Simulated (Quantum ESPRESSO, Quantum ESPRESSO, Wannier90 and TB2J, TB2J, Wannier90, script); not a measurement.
# NiPt: do exchange couplings predict the energies of magnetic orders?

How well do couplings taken about one state of NiPt predict the energy of another order?

Method: PBE, plane waves, collinear spins, in Quantum ESPRESSO, Wannier90 and TB2J.

Report form: the programs' logs are mostly left out.

## (1) Starting point

Symmetry: R-3m, No. 166, trigonal system. Conventional cell: a = 2.707 Å, b = 2.707 Å, c = 12.689 Å, α = 90.00°, β = 90.00°, γ = 120.00°. Nearest to Ni lie 6 Pt at 2.63 Å and 6 Ni at 2.71 Å. Pt has 6 Ni at 2.63 Å and 6 Pt at 2.71 Å nearest. Farther neighbours are not listed.

Coordinates:

```cif
data_structure
_symmetry_space_group_name_H-M 'R-3m:H'
_symmetry_Int_Tables_number 166
_cell_length_a 2.7072
_cell_length_b 2.7072
_cell_length_c 12.6889
_cell_angle_alpha 90.000
_cell_angle_beta 90.000
_cell_angle_gamma 120.000
_cell_volume 80.54
loop_
_atom_site_label
_atom_site_type_symbol
_atom_site_symmetry_multiplicity
_atom_site_Wyckoff_symbol
_atom_site_fract_x
_atom_site_fract_y
_atom_site_fract_z
_atom_site_occupancy
Ni1 Ni 3 a 0.00000 0.00000 0.00000 1
Pt1 Pt 3 b 0.66667 0.33333 0.83333 1
```

The cell is taken from the Materials Project. The cell comes from a database of computed structures and need not be a phase that has been made.

## (2) Collinear state

Isotropic couplings come from the two spin channels of a collinear state, so this run has no spin–orbit coupling. It also sets the energy scale for the windows.

Starting order: parallel moments.

Input file scf.in:

```
&control
  calculation = 'scf', prefix = 'w', outdir = './tmp', pseudo_dir = './pseudo'
/
&system
  ibrav = 0, nat = 2, ntyp = 2
  ecutwfc = 83
  occupations = 'smearing', smearing = 'fd', degauss = 0.003675
  nbnd = 29
  nspin = 2
  starting_magnetization(1) = 0.083
/
&electrons
  conv_thr = 1e-09, mixing_beta = 0.1, mixing_mode = 'TF', electron_maxstep = 100
/
CELL_PARAMETERS angstrom
 1.35359984 0.78150123 4.22964535
 -1.35359984 0.78150123 4.22964535
 0.00000000 -1.56300247 4.22964535
ATOMIC_SPECIES
 Ni 1.0 Ni.upf
 Pt 1.0 Pt.upf
ATOMIC_POSITIONS crystal
 Ni 0.00000000 0.00000000 0.00000000
 Pt 0.50000000 0.50000000 0.50000000
K_POINTS automatic
 9 9 9 0 0 0
```

Command:

```
OMP_NUM_THREADS=1 mpirun -n 4 pw.x -nk 4 -in scf.in > scf.out
```

The job ended after 2.5 min (4 MPI ranks of Arm Neoverse V2, shared host).

Numbers from this step:

```
Fermi energy           : 20.73 eV
magnetization          : 0.97 μB
absolute magnetization : 1.09 μB
```

Spin moment in the sphere by atom:

```tsv
atom	spin moment in the sphere (μB)
Ni1	0.811
Pt2	0.213
```

The run ends ferromagnetic, in the typed pattern.

## (3) Non-self-consistent run

This interface needs every point of a uniform mesh, without symmetry, and many empty states for the outer window.

Input file nscf.in:

```
&control
  calculation = 'nscf', prefix = 'w', outdir = './tmp', pseudo_dir = './pseudo', verbosity = 'low'
/
&system
  ibrav = 0, nat = 2, ntyp = 2
  ecutwfc = 83
  occupations = 'smearing', smearing = 'fd', degauss = 0.003675
  nbnd = 46
  nspin = 2
  starting_magnetization(1) = 0.083
  nosym = .true., noinv = .true.
/
&electrons
  conv_thr = 1e-09, mixing_beta = 0.1, mixing_mode = 'TF', electron_maxstep = 100, diago_full_acc = .true.
/
CELL_PARAMETERS angstrom
 1.35359984 0.78150123 4.22964535
 -1.35359984 0.78150123 4.22964535
 0.00000000 -1.56300247 4.22964535
ATOMIC_SPECIES
 Ni 1.0 Ni.upf
 Pt 1.0 Pt.upf
ATOMIC_POSITIONS crystal
 Ni 0.00000000 0.00000000 0.00000000
 Pt 0.50000000 0.50000000 0.50000000
K_POINTS crystal
216
 0.0000000000 0.0000000000 0.0000000000 0.00462963
 0.0000000000 0.0000000000 0.1666666667 0.00462963
 0.0000000000 0.0000000000 0.3333333333 0.00462963
 ... (the rest of the uniform mesh)
```

Command:

```
OMP_NUM_THREADS=1 mpirun -n 4 pw.x -nk 4 -in nscf.in > nscf.out
```

Wall time 3.8 min (4 MPI ranks).

## (4) The interface to Wannier90, spin up

Overlaps and projections are written for Wannier90; the same call with spin_component = 'down' serves the other channel.

Input file pw2wan.in:

```
&inputpp
  outdir = './tmp', prefix = 'w', seedname = 'w_up'
  write_mmn = .true., write_amn = .true., spin_component = 'up'
/
```

Command:

```
OMP_NUM_THREADS=1 mpirun -n 4 pw2wannier90.x -in pw2wan.in > pw2wannier90_up.out
```

Run time: 33 s. Hardware: 4 MPI ranks.

## (5) Wannier90, spin up

The subspace is chosen for smoothness across the zone with the frozen states kept; with no localisation steps the functions are the projections of the trial orbitals on that subspace.

Input file w_up.win:

```
num_wann = 18
num_bands = 38
exclude_bands = 1-8
dis_win_max = 68.17
dis_froz_max = 23.73
dis_num_iter = 100
dis_conv_tol = 1e-7
dis_mix_ratio = 0.8
num_iter = 0
conv_tol = 1e-6
conv_window = 4
num_print_cycles = 50
guiding_centres = true
write_hr = true
write_xyz = true
begin projections
f=0.000000,0.000000,0.000000:s;p;d
f=0.500000,0.500000,0.500000:s;p;d
end projections
begin unit_cell_cart
ang
 1.35359984 0.78150123 4.22964535
 -1.35359984 0.78150123 4.22964535
 0.00000000 -1.56300247 4.22964535
end unit_cell_cart
begin atoms_frac
Ni 0.00000000 0.00000000 0.00000000
Pt 0.50000000 0.50000000 0.50000000
end atoms_frac
mp_grid = 6 6 6
begin kpoints
 0.0000000000 0.0000000000 0.0000000000
 0.0000000000 0.0000000000 0.1666666667
 0.0000000000 0.0000000000 0.3333333333
 ... (the rest of the uniform mesh)
end kpoints
```

Command:

```
OMP_NUM_THREADS=1 mpirun -n 4 wannier90.x w_up > wannier90_up.out
```

This step gave:

| Item | Value |
| --- | --- |
| gauge-invariant spread | 11.41 Å² |
| diagonal spread | 0 Å² |
| off-diagonal spread | 9.043 Å² |
| total spread | 20.45 Å² |

Interpolated by postw90 (geninterp) along a path through the zone, the model misses the run's bands near the Fermi energy by 6 meV r.m.s. (46 meV at most).

## (6) Wannier90, spin down

w_dn.win is the same file as w_up.win; the overlaps are those of the other spin channel.

Command:

```
OMP_NUM_THREADS=1 mpirun -n 4 wannier90.x w_dn > wannier90_dn.out
```

This step gave:

```yaml
gauge_invariant_spread: 11.47 Å²
diagonal_spread: 0 Å²
off_diagonal_spread: 9.090 Å²
total_spread: 20.56 Å²
```

Interpolated by postw90 (geninterp) along a path through the zone, the model misses the run's bands near the Fermi energy by 3.8 meV r.m.s. (26 meV at most).

## (7) Couplings by TB2J, mesh 11×11×11

TB2J builds Green's functions from the two spin models and rotates the on-site exchange splitting of each magnetic atom.

Command:

```
OMP_NUM_THREADS=1 wann2J.py --posfile POSCAR --efermi 20.7313 --kmesh 11 11 11 --elements Ni --prefix_up w_up --prefix_down w_dn --emin -11.0 --nz 60 --rcut 8 --np 1 --output_path TB2J_results > tb2j.out
```

The first shells (meV; mean, least and largest); the sums below use all pairs:

```tsv
pair	distance (Å)	pairs	mean	least	largest
Ni-Ni	2.707	6	2.77	2.77	2.77
Ni-Ni	4.509	6	0.914	0.914	0.915
Ni-Ni	4.689	6	0.129	0.129	0.129
Ni-Ni	5.259	6	0.756	0.755	0.759
Ni-Ni	5.414	6	0.488	0.488	0.489
Ni-Ni	5.915	12	0.0937	0.093	0.0944
Ni-Ni	7.046	12	0.111	0.111	0.111
Ni-Ni	7.163	12	0.00203	0.0017	0.0023
```

A run on the coarser mesh 7×7×7 gave 2.83 meV for the first shell, close to this value; farther shells can move more.

## (8) Order with parallel moments +

Each order is converged on its own, with no rigid moments, to test what the couplings predict.

Input file order.in:

```
&control
  calculation = 'scf', prefix = 'w', outdir = './tmp', pseudo_dir = './pseudo'
/
&system
  ibrav = 0, nat = 2, ntyp = 2
  ecutwfc = 83
  occupations = 'smearing', smearing = 'fd', degauss = 0.003675
  nspin = 2
  starting_magnetization(1) = 0.083
/
&electrons
  conv_thr = 1e-07, mixing_beta = 0.25, mixing_mode = 'local-TF', electron_maxstep = 100
/
CELL_PARAMETERS angstrom
 1.35359984 0.78150123 4.22964535
 -1.35359984 0.78150123 4.22964535
 0.00000000 -1.56300247 4.22964535
ATOMIC_SPECIES
 Ni 1.0 Ni.upf
 Pt 1.0 Pt.upf
ATOMIC_POSITIONS crystal
 Ni 0.00000000 0.00000000 0.00000000
 Pt 0.50000000 0.50000000 0.50000000
K_POINTS automatic
 13 13 13 0 0 0
```

Command:

```
OMP_NUM_THREADS=1 mpirun -n 4 pw.x -nk 4 -in order.in > order.out
```

Elapsed: 3.4 min, on 4 MPI ranks; 14 min of CPU time.

The typed signs were kept, and the largest moment is 0.85 μB.

## (9) Order antiferro q=(0,0,1/2) +−

The next order is run with the same settings on a mesh of roughly like spacing.

Input file order.in:

```
&control
  calculation = 'scf', prefix = 'w', outdir = './tmp', pseudo_dir = './pseudo'
/
&system
  ibrav = 0, nat = 4, ntyp = 3
  ecutwfc = 83
  occupations = 'smearing', smearing = 'fd', degauss = 0.003675
  nspin = 2
  starting_magnetization(1) = 0.083
  starting_magnetization(2) = -0.083
/
&electrons
  conv_thr = 1e-07, mixing_beta = 0.25, mixing_mode = 'local-TF', electron_maxstep = 100
/
CELL_PARAMETERS angstrom
 1.35359984 0.78150123 4.22964535
 -1.35359984 0.78150123 4.22964535
 0.00000000 -3.12600493 8.45929070
ATOMIC_SPECIES
 Ni1 1.0 Ni.upf
 Ni2 1.0 Ni.upf
 Pt 1.0 Pt.upf
ATOMIC_POSITIONS crystal
 Ni1 0.00000000 0.00000000 0.00000000
 Ni2 0.00000000 0.00000000 0.50000000
 Pt 0.50000000 0.50000000 0.25000000
 Pt 0.50000000 0.50000000 0.75000000
K_POINTS automatic
 13 13 7 0 0 0
```

Elapsed: 26 min, on 4 MPI ranks.

The typed signs were kept, and the largest moment is 0.41 μB.

## (10) Prediction against energy

With E = −Σ J e·e over ordered pairs, the couplings give each order's energy by summing J times the product of the signs. Wavevectors q are fractions of the reciprocal vectors of the primitive cell. Both columns are counted from the first order, in meV a magnetic atom.

```tsv
order	largest moment (μB)	self-consistent	from the couplings
ferro +	0.85	0.0	0.0
antiferro q=(0,0,1/2) +−	0.41	69.3	37.8
```

## (11) Outcome

```json
{
  "energy of antiferro q=(0,0,1/2) +− above the first order": "69.3 meV self-consistent, 37.8 meV from the couplings"
}
```

For antiferro q=(0,0,1/2) +− the couplings predict 37.8 meV and the self-consistent runs give 69.3 meV, a ratio of 0.55. The moment changes from 0.85 to 0.41 μB, so the two orders aren't linked by a rigid rotation alone. Of the orders run, ferro + lies lowest. The couplings reach to 7.5 Å, describe small rotations about one state, and rest on the on-site splitting alone; TB2J also has known faults with misplaced Wannier centres. Not compared: antiferro q=(0,1/2,1/2) +− (stopped at its time limit). Further orders were not tried. The cell comes from a database of computed structures and need not be a phase that has been made.

[Logs and program files are shortened in this print: banners, set-up blocks, solver, clock and traceback lines can be left out without a mark of their own.]

[Logs are printed without paths, hosts, clocks, repeated set-up lines and the standing remarks that a program may print on its own settings, such as how far it seeks lower states.]

[Hosts, paths, dates, database ids (printed as entryN), source tags and the programs' standing remarks are cut or masked in the printed files.]

[Where a cell is said to come from a database of computed structures, the database is the Materials Project.]

[Lattice constants of own cells that a recipe calls measured were typed without a cited source.]

[This study's Quantum ESPRESSO runs used version 7.5.]
